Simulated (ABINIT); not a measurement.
# Beyond one shot: SrCl2 (Fm-3m)

Aim: iterate the self-energy on SrCl2 (Fm-3m) and follow the gap from cycle to cycle.

Main program and level: ABINIT 10.8.3; PBE and many-body steps on it, plane waves.

### 1. Starting point

Symmetry: Fm-3m, No. 225, cubic system. Conventional cell: a = 6.977 Å, b = 6.977 Å, c = 6.977 Å, α = 90.00°, β = 90.00°, γ = 90.00°. Sr has 8 Cl at 3.02 Å nearest. Nearest to Cl lie 4 Sr at 3.02 Å. Farther neighbours and most contacts between anions are not listed.

The cell and positions come from the Crystallography Open Database and are kept as given unless a step says otherwise.

### 2. Empty states on the mesh, 2×2×2 mesh, 50 bands

This step: ABINIT 10.8.3; DFT, PBE, plane waves, norm-conserving pseudopotentials.

The sums over transitions need many empty states on a uniform mesh; this step solves for them.

Contents of run.abi:

```
acell 3*1.0 Angstrom
rprim 
  -0.000000000000 3.488350000000 3.488350000000
  3.488350000000 -0.000000000000 3.488350000000
  3.488350000000 3.488350000000 -0.000000000000
ntypat 2
znucl 38 17
natom 3
typat 1 2 2
xred 
  0.000000000000 0.000000000000 0.000000000000
  0.250000000000 0.250000000000 0.250000000000
  0.750000000000 0.750000000000 0.750000000000
pp_dirpath "pseudos"
pseudos "Sr.upf, Cl.upf"
ecut 28
ngkpt 2 2 2
nshiftk 1
shiftk 0 0 0
kptopt 1
chksymbreak 0
iscf -2
irdden 1
istwfk *1
nband 50
nbdbuf 4
tolwfr 1e-09
nstep 60
prtvol 0
indata_prefix "in"
outdata_prefix "out"
tmpdata_prefix "tmp"
```

Run with:

```sh
$ OMP_NUM_THREADS=1 mpirun -n 4 abinit run.abi > log
```

Numbers of over 12 decimals in the logs are rounded to 6 here.

Log:

```text
.Version 10.8.3 of ABINIT. v10.8.2 released Aug 2026.

 Symmetries : space group Fm -3 m (#225); Bravais cF (face-center cubic)
[... echo of the input left out ...]
== DATASET  1 ==================================================================
-   mpi_nproc: 4, omp_nthreads: 1 (-1 if OMP is not activated)
-    --> not optimal distribution: autoparal keyword recommended in input file <--

--- !DatasetInfo
iteration_state: {dtset: 1, }
dimensions: {natom: 3, nkpt: 3, mband: 50, nsppol: 1, nspinor: 1, nspden: 1, mpw: 4088, }
cutoff_energies: {ecut:  28.0, pawecutdg:  -1.0, }
[...]
0.82285    0.82285    0.82285    0.82559    0.82559    0.82559    0.89117    0.91860
   0.91860    0.91860    0.98057    0.98057    0.99987    1.14419    1.14419    1.14419
   1.18361    1.18368
 prteigrs : prtvol=0 or 1, do not print more k-points.

== END DATASET(S) ==============================================================
================================================================================

 -outvars: echo values of variables after computation  --------
            nband          50
             nkpt           3
          spgroup         225
 [... the other variables as echoed above ...]

 Calculation completed.
```

Wall time 7.2 s (4 MPI ranks of Arm Neoverse V1, shared host); peak memory 0.27 GiB; 29 s of CPU time.

Numbers from this step:

```yaml
gap: 5.343 eV
k_of_the_valence_top: 0.5, 0.5, 0
k_of_the_conduction_bottom: 0, 0, 0
least_direct_gap: 5.512 eV
k_points_computed: 3
lowest_point_of_the_top_converged_band_above_the_valence_top: 27.00 eV
```

On this mesh the gap is 5.343 eV.

The density comes from a self-consistent run that is not shown.

### 3. Screening, 2×2×2 mesh, 46 bands, screening to 87.1 eV

The RPA dielectric matrix is built and inverted for each q.

This step: RPA screening on PBE, plane waves, norm-conserving pseudopotentials.

Changes to run.abi since step 2:

```diff
@@ -21,10 +21,11 @@
 chksymbreak 0
-iscf -2
-irdden 1
 istwfk *1
-nband 50
-nbdbuf 4
-tolwfr 1e-09
-nstep 60
-prtvol 0
+occopt 1
+irdwfk 1
+optdriver 3
+nband 46
+ecuteps 3.2
+inclvkb 2
+awtr 1
+symchi 1
 indata_prefix "in"
```

Log:

```text
.Version 10.8.3 of ABINIT. v10.8.2 released Aug 2026.

 Symmetries : space group Fm -3 m (#225); Bravais cF (face-center cubic)
[... echo of the input left out ...]
== DATASET  1 ==================================================================
-   mpi_nproc: 4, omp_nthreads: 1 (-1 if OMP is not activated)

--- !DatasetInfo
iteration_state: {dtset: 1, }
dimensions: {natom: 3, nkpt: 3, mband: 46, nsppol: 1, nspinor: 1, nspden: 1, mpw: 4088, }
cutoff_energies: {ecut:  28.0, pawecutdg:  -1.0, }
electrons: {nelect:   2.40000000E+01, charge:   0.00000000E+00, occopt:   1.00000000E+00, tsmear:   1.00000000E-02, }

 SCREENING: Calculation of the susceptibility and dielectric matrices

 Based on a program developped by R.W. Godby, V. Olevano, G. Onida, and L. Reining.
 Incorporated in ABINIT by V. Olevano, G.-M. Rignanese, and M. Torrent.
.Using double precision arithmetic ; gwpc =  8

[... cell and pseudopotentials left out ...]
--------------------------------------------------------------------------------

 ==== K-mesh for the wavefunctions ====
 Number of points in the irreducible wedge :     3
[... list of points left out ...]
 Together with 48 symmetry operations and time-reversal symmetry
 yields     8 points in the full Brillouin Zone.

 ==== Q-mesh for the screening function ====
 Number of points in the irreducible wedge :     3
[... list of points left out ...]
 Together with 48 symmetry operations and time-reversal symmetry
 yields     8 points in the full Brillouin Zone.

 setmesh: FFT mesh size selected  =    30x   30x   30
          total number of points  =        27000

 vcoul_init : cutoff-mode = AUXILIARY_FUNCTION
 q-points for optical limit:   1
     1)      0.000010    0.000020    0.000030

- screening: taking advantage of time-reversal symmetry
- Maximum band index for partially occupied states nbvw = 12
- Remaining bands to be divided among processors   nbcw = 34
- Number of bands treated by each node ~8

 Number of electrons calculated from density =   24.0000; Expected =   24.0000
 average of density, n =  0.041891
 r_s =    1.7862
 omega_plasma =   19.7432 [eV]

 calculating chi0 at frequencies [eV] :
  1    0.000000E+00    0.000000E+00
  2    0.000000E+00    1.974321E+01

--------------------------------------------------------------------------------
  q-point number  1        q = ( 0.000000, 0.000000, 0.000000) [r.l.u.]
--------------------------------------------------------------------------------
[... chi0 elements left out ...]
 For q-point:  0.000010 0.000020 0.000030
  dielectric constant =   2.8881
  dielectric constant without local fields =   3.3975

  Average fulfillment of the sum rule on Im[epsilon] for q-point    1 :     49.05  [%]
[... wings left out ...]
  q-point number  2        q = ( 0.500000, 0.000000, 0.000000) [r.l.u.]
--------------------------------------------------------------------------------
[... chi0 elements left out ...]
  Average fulfillment of the sum rule on Im[epsilon] for q-point    2 :     61.71  [%]

 [... 1 further q-points ...]
```

It took 3.5 s on 4 MPI ranks; peak memory 0.47 GiB.

Numbers from this step:

```yaml
eps_infinity_with_local_fields_on_this_mesh_along_the_program_s_q_direction: 2.888
the_same_without_local_fields: 3.397
plasma_frequency: 19.74 eV
plane_waves_in_the_screening_matrix: 169
```

Local fields lower ε∞ by 15 %. On a Γ-centred mesh this coarse the value itself is usually too large, while a short band sum pulls it down.

### 4. G0W0

The self-energy is evaluated for the states that the input lists, and the levels follow from it, in one-shot runs by the linearised quasiparticle equation.

This step: G0W0 on PBE, plane waves, norm-conserving pseudopotentials.

Changes to run.abi since step 3:

```diff
@@ -24,8 +24,17 @@
 irdwfk 1
-optdriver 3
+optdriver 4
 nband 46
+gwcalctyp 0
+ecutsigx 28
+symsigma 1
+nkptgw 2
+kptgw 
+  0.5000000000 0.5000000000 0.0000000000
+  0.0000000000 0.0000000000 0.0000000000
+bdgw 
+  10 14
+  10 15
 ecuteps 3.2
-inclvkb 2
-awtr 1
-symchi 1
+irdscr 1
+ppmodel 1
 indata_prefix "in"
```

Log:

```text
.Version 10.8.3 of ABINIT. v10.8.2 released Aug 2026.

 Symmetries : space group Fm -3 m (#225); Bravais cF (face-center cubic)
[... echo of the input left out ...]
== DATASET  1 ==================================================================
-   mpi_nproc: 4, omp_nthreads: 1 (-1 if OMP is not activated)

--- !DatasetInfo
iteration_state: {dtset: 1, }
dimensions: {natom: 3, nkpt: 3, mband: 46, nsppol: 1, nspinor: 1, nspden: 1, mpw: 4088, }
cutoff_energies: {ecut:  28.0, pawecutdg:  -1.0, }
electrons: {nelect:   2.40000000E+01, charge:   0.00000000E+00, occopt:   1.00000000E+00, tsmear:   1.00000000E-02, }

 SIGMA: Calculation of the GW corrections

 Based on a program developped by R.W. Godby, V. Olevano, G. Onida, and L. Reining.
 Incorporated in ABINIT by V. Olevano, G.-M. Rignanese, and M. Torrent.
.Using double precision arithmetic ; gwpc =  8

[... cell and pseudopotentials left out ...]
--------------------------------------------------------------------------------

 ==== K-mesh for the wavefunctions ====
 Number of points in the irreducible wedge :     3
[... list of points left out ...]
 Together with 48 symmetry operations and time-reversal symmetry
 yields     8 points in the full Brillouin Zone.

 ==== Q-mesh for screening function ====
 Number of points in the irreducible wedge :     3
[... list of points left out ...]
 Together with 48 symmetry operations and time-reversal symmetry
 yields     8 points in the full Brillouin Zone.

 vcoul_init : cutoff-mode = AUXILIARY_FUNCTION
 q-points for optical limit:   1
     1)      0.000010    0.000020    0.000030
 setmesh: FFT mesh size selected  =    45x   45x   45
          total number of points  =        91125

 Number of electrons calculated from density =   24.0000; Expected =   24.0000
 average of density, n =  0.041891
 r_s =    1.7862
 omega_plasma =   19.7432 [eV]

 === KS Band Gaps ===
  >>>> For spin  1
   Minimum direct gap =   5.5119 [eV], located at k-point      :   0.5000  0.5000  0.0000
   Fundamental gap    =   5.3429 [eV], Top of valence bands at :   0.5000  0.5000  0.0000
                                       Bottom of conduction at :   0.0000  0.0000  0.0000
 SIGMA fundamental parameters:
 PLASMON POLE MODEL  1
 number of plane-waves for SigmaX                 4015
 number of plane-waves for SigmaC and W            169
 number of plane-waves for wavefunctions          4015
 number of bands                                    46
 number of independent spin polarizations            1
 number of spinorial components                      1
 number of k-points in IBZ                           3
 number of q-points in IBZ                           3
 number of symmetry operations                      48
 number of k-points in BZ                            8
 number of q-points in BZ                            8
 number of frequencies for dSigma/dE                 9
 frequency step for dSigma/dE [eV]                0.25
 number of omega for Sigma on real axis              0
 max omega for Sigma on real axis  [eV]           0.00
 zcut for avoiding poles [eV]                     0.10

 EPSILON^-1 parameters (SCR file):
 dimension of the eps^-1 matrix on file            169
 dimension of the eps^-1 matrix used               169
 number of plane-waves for wavefunctions          4015
 number of bands                                    46
 number of q-points in IBZ                           3
 number of frequencies                               2
 number of real frequencies                          1
 number of imag frequencies                          1

 matrix elements of self-energy operator (all in [eV])

 Perturbative Calculation

--- !SelfEnergy_ee
iteration_state: {dtset: 1, }
kpoint     : [   0.500,    0.500,    0.000, ]
spin       : 1
KS_gap     :    5.512
QP_gap     :    7.848
Delta_QP_KS:    2.336
data: !SigmaeeData |
     Band     E0 <VxcDFT>   SigX SigC(E0)      Z dSigC/dE  Sig(E)    E-E0       E
       10   1.271 -14.390 -18.136   2.752   0.816  -0.225 -15.202  -0.812   0.460
       11   1.271 -14.390 -18.136   2.752   0.816  -0.225 -15.202  -0.812   0.460
       12   1.668 -14.805 -18.519   2.774   0.816  -0.225 -15.572  -0.767   0.900
       13   7.179  -8.452  -4.054  -2.590   0.867  -0.153  -6.884   1.569   8.748
       14   8.722 -11.003  -5.545  -2.718   0.860  -0.163  -8.646   2.357  11.079

--- !SelfEnergy_ee
iteration_state: {dtset: 1, }
kpoint     : [   0.000,    0.000,    0.000, ]
spin       : 1
KS_gap     :    5.677
QP_gap     :    7.631
Delta_QP_KS:    1.954
data: !SigmaeeData |
     Band     E0 <VxcDFT>   SigX SigC(E0)      Z dSigC/dE  Sig(E)    E-E0       E
       10   1.333 -14.472 -18.305   2.793   0.816  -0.226 -15.320  -0.848   0.485
       11   1.333 -14.472 -18.305   2.793   0.816  -0.226 -15.320  -0.848   0.485
       12   1.333 -14.472 -18.305   2.793   0.816  -0.226 -15.320  -0.848   0.485
       13   7.010  -7.720  -3.616  -2.828   0.867  -0.153  -6.614   1.106   8.116
       14   7.776  -9.730  -4.691  -2.666   0.864  -0.158  -7.680   2.050   9.825
       15   7.776  -9.730  -4.691  -2.666   0.864  -0.158  -7.680   2.050   9.825

== END DATASET(S) ==============================================================
================================================================================

 -outvars: echo values of variables after computation  --------
           etotal      0.0000000000E+00
            nband          46
             nkpt           3
          spgroup         225
 [... the other variables as echoed above ...]

 Calculation completed.
```

It took 3.6 s on 4 MPI ranks; peak memory 0.56 GiB.

Numbers from this step:

```
G0W0 gap on the points computed              : 7.216 eV
starting gap on the mesh                     : 5.343 eV
k of the valence top                         : 0.5, 0.5, 0
k of the conduction bottom                   : 0, 0, 0
Z at the valence top                         : 0.816
Z at the conduction bottom                   : 0.867
least direct G0W0 gap on the computed points : 7.631 eV
```

The gap on the mesh goes from 5.34 eV to 7.22 eV, a correction of +1.87 eV.

### 5. QSGW, cycle 1

This step: QSGW on PBE, plane waves, norm-conserving pseudopotentials.

Changes to run.abi since step 4:

```diff
@@ -26,12 +26,14 @@
 nband 46
-gwcalctyp 0
+gwcalctyp 28
 ecutsigx 28
-symsigma 1
-nkptgw 2
+symsigma 0
+nkptgw 3
 kptgw 
+  0.0000000000 0.0000000000 0.0000000000
+  0.5000000000 0.0000000000 0.0000000000
   0.5000000000 0.5000000000 0.0000000000
-  0.0000000000 0.0000000000 0.0000000000
 bdgw 
-  10 14
-  10 15
+  7 18
+  7 18
+  7 18
 ecuteps 3.2
@@ -39,2 +41,3 @@
 ppmodel 1
+rhoqpmix 0.3
 indata_prefix "in"
```

Log:

```text
.Version 10.8.3 of ABINIT. v10.8.2 released Aug 2026.

 Symmetries : space group Fm -3 m (#225); Bravais cF (face-center cubic)
[... echo of the input left out ...]
== DATASET  1 ==================================================================
-   mpi_nproc: 4, omp_nthreads: 1 (-1 if OMP is not activated)

--- !DatasetInfo
iteration_state: {dtset: 1, }
dimensions: {natom: 3, nkpt: 3, mband: 46, nsppol: 1, nspinor: 1, nspden: 1, mpw: 4088, }
cutoff_energies: {ecut:  28.0, pawecutdg:  -1.0, }
electrons: {nelect:   2.40000000E+01, charge:   0.00000000E+00, occopt:   1.00000000E+00, tsmear:   1.00000000E-02, }

 SIGMA: Calculation of the GW corrections

 Based on a program developped by R.W. Godby, V. Olevano, G. Onida, and L. Reining.
 Incorporated in ABINIT by V. Olevano, G.-M. Rignanese, and M. Torrent.
.Using double precision arithmetic ; gwpc =  8

[... cell and pseudopotentials left out ...]
--------------------------------------------------------------------------------

 ==== K-mesh for the wavefunctions ====
 Number of points in the irreducible wedge :     3
[... list of points left out ...]
 Together with 48 symmetry operations and time-reversal symmetry
 yields     8 points in the full Brillouin Zone.

 ==== Q-mesh for screening function ====
 Number of points in the irreducible wedge :     3
[... list of points left out ...]
 Together with 48 symmetry operations and time-reversal symmetry
 yields     8 points in the full Brillouin Zone.

 vcoul_init : cutoff-mode = AUXILIARY_FUNCTION
 q-points for optical limit:   1
     1)      0.000010    0.000020    0.000030
 setmesh: FFT mesh size selected  =    45x   45x   45
          total number of points  =        91125

 Number of electrons calculated from density =   24.0000; Expected =   24.0000
[...]
--- !SelfEnergy_ee
iteration_state: {dtset: 1, }
kpoint     : [   0.500,    0.000,    0.000, ]
spin       : 1
KS_gap     :    7.774
QP_gap     :   11.450
Delta_QP_KS:    3.676
data: !SigmaeeData |
     Band     E_DFT   <VxcDFT>   E(N-1)  <Hhartree>   SigX  SigC[E(N-1)]    Z     dSigC/dE  Sig[E(N)]  DeltaE  E(N)_pert E(N)_diago
[...]
--- !SelfEnergy_ee
iteration_state: {dtset: 1, }
kpoint     : [   0.500,    0.500,    0.000, ]
spin       : 1
KS_gap     :    5.512
QP_gap     :    8.261
Delta_QP_KS:    2.749
data: !SigmaeeData |
     Band     E_DFT   <VxcDFT>   E(N-1)  <Hhartree>   SigX  SigC[E(N-1)]    Z     dSigC/dE  Sig[E(N)]  DeltaE  E(N)_pert E(N)_diago
[...]
17     9.686   -12.021     9.686    21.707    -6.206    -2.661     1.000     0.000    -8.867     3.154    12.840    12.841
       18    10.312    -8.515    10.312    18.827    -3.909    -2.831     1.000     0.000    -6.739     1.776    12.088    12.845

 New Fermi energy :        1.656118E-01 Ha ,    4.506525E+00 eV

 === QP Band Gaps ===
  >>>> For spin  1
   Minimum direct gap =   7.9915 [eV], located at k-point      :   0.0000  0.0000  0.0000
   Fundamental gap    =   7.5586 [eV], Top of valence bands at :   0.5000  0.5000  0.0000
                                       Bottom of conduction at :   0.0000  0.0000  0.0000

 writing QP data on file : out_QPS

 Convergence of QP corrections
 >>>>> For spin  1 <<<<<
.  kptgw no:  1; Maximum DeltaE = (  -1.343  -0.000) for band index:  8
.  kptgw no:  2; Maximum DeltaE = (  -1.174   0.000) for band index: 12
.  kptgw no:  3; Maximum DeltaE = (  -0.995  -0.000) for band index: 10

== END DATASET(S) ==============================================================
================================================================================

 -outvars: echo values of variables after computation  --------
           etotal      0.0000000000E+00
            nband          46
             nkpt           3
          spgroup         225
 [... the other variables as echoed above ...]

 Calculation completed.
```

It took 6.8 s on 4 MPI ranks; peak memory 0.75 GiB; 27 s of CPU time.

This step gave:

```yaml
quasiparticle_gap_on_the_points_computed: 7.559 eV
gap_of_the_density_functional_on_the_mesh: 5.343 eV
k_of_the_valence_top: 0.5, 0.5, 0
k_of_the_conduction_bottom: 0, 0, 0
z_at_the_valence_top: 1
z_at_the_conduction_bottom: 1
least_direct_quasiparticle_gap_on_the_computed_points: 7.992 eV
```

Against G0W0 in ABINIT (2×2×2 mesh, 46 bands, screening to 87.1 eV, Godby-Needs plasmon pole), the gap moves by +0.343 eV.

(Part 1 of 3 ends here.)

[Paths, hosts, dates, memory and timing lines, banners, echoed tables and standing remarks are left out of the program output.]

[Logs are printed without paths, hosts, clocks, repeated set-up lines and the standing remarks that a program may print on its own settings, such as how far it seeks lower states.]

[Runs of the session that timed out or met a known fault of the program may be left out.]

[Hosts, paths, dates, database ids (printed as entryN), source tags and the programs' standing remarks are cut or masked in the printed files.]

[G0W0 gaps are taken among the corrected bands and points alone; a level outside them can change the order at an edge.]

[Where the unnamed code stands beside ABINIT at settings called matched, ABINIT's density can come from a denser mesh and the files from another edition; pairs whose starting gaps differed by over 0.03 eV were left out, so agreement reads better than it is.]
